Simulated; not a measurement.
# TiS2 (P-3m1): energy less the reference against strain, fitted and tested on a withheld row

The database entry behind the starting cell is an old determination (1949), so it need not match the best structure at ambient conditions.

System: TiS2 (P-3m1), 2 S and 1 Ti in the cell. From the study “TiS2 (P-3m1): modes against biaxial strain in the (0001) plane, that of a and b”.

Method: DFT PBE+D3(BJ), scalar-relativistic, plane waves, PAW; PAW set soft_1. Settings shared by all rows: cutoff 420 eV, 15×15×8 k-mesh. Only the zone centre was solved, so an instability at another wavevector cannot show here.

Stress is positive in compression; energies are extrapolated to zero smearing, and E0 is that at rest; the edges not held and the atoms are relaxed in each cell; all runs use 15×15×8 k points and Methfessel-Paxton smearing of 0.2 eV.

The table, with one value held back:

| strain (%) | energy less the reference (meV/atom) |
| --- | --- |
| -4 | 32.76 |
| -3 | 18.23 |
| -2 | 8.02 |
| -1 | ? |
| 0 | 0.00 |
| 1 | 1.86 |
| 2 | 7.38 |
| 3 | 16.41 |
| 4 | 28.76 |

What energy less the reference should the row at strain = -1 % hold? Fit a suitable law to the other rows.

**Law.** Counted from rest, the energy starts with the square of the strain, and a cubic term holds the first anharmonic part. In symbols, E = c2 x² + c3 x³, x in %, with energy less the reference in meV/atom.

**Fit.** Least squares on 7 rows gives c2 = 1.923 and c3 = -0.031734.

```csv
strain (%),computed,fit,computed − fit
-4,32.76,32.799,-0.039
-3,18.23,18.164,0.066
-2,8.02,7.946,0.074
1,1.86,1.891,-0.031
2,7.38,7.438,-0.058
3,16.41,16.450,-0.040
4,28.76,28.737,0.023
```

The cubic term is negative, so stretching costs less than compression of the same size.

**Prediction.** At strain = -1 % the law predicts 1.955 meV/atom. The computed value is 2.00 meV/atom, 0.045 above the prediction. The row lies between fitted rows, so this is an interpolation. The miss is about equal to the rms residual of the fit, 0.051.

Wall times in the study that this comes from, which may hold more runs than are used here (PBE+D3(BJ), TiS2, 3 atoms, k-mesh 15×15×8, cutoff 420 eV), all on 4 threads of Intel Xeon at 2.50GHz (Skylake/Cascade Lake), shared host:

| run | runs | wall time |
| --- | --- | --- |
| cell relaxation | 10 | 24 to 56 s each |
| DFPT phonons | 9 | 93 s to 2.3 min each |

[Logs are printed without paths, hosts, clocks, repeated set-up lines and the standing remarks that a program may print on its own settings, such as how far it seeks lower states.]

[Hosts, paths, dates, database ids (printed as entryN), source tags and the programs' standing remarks are cut or masked in the printed files.]
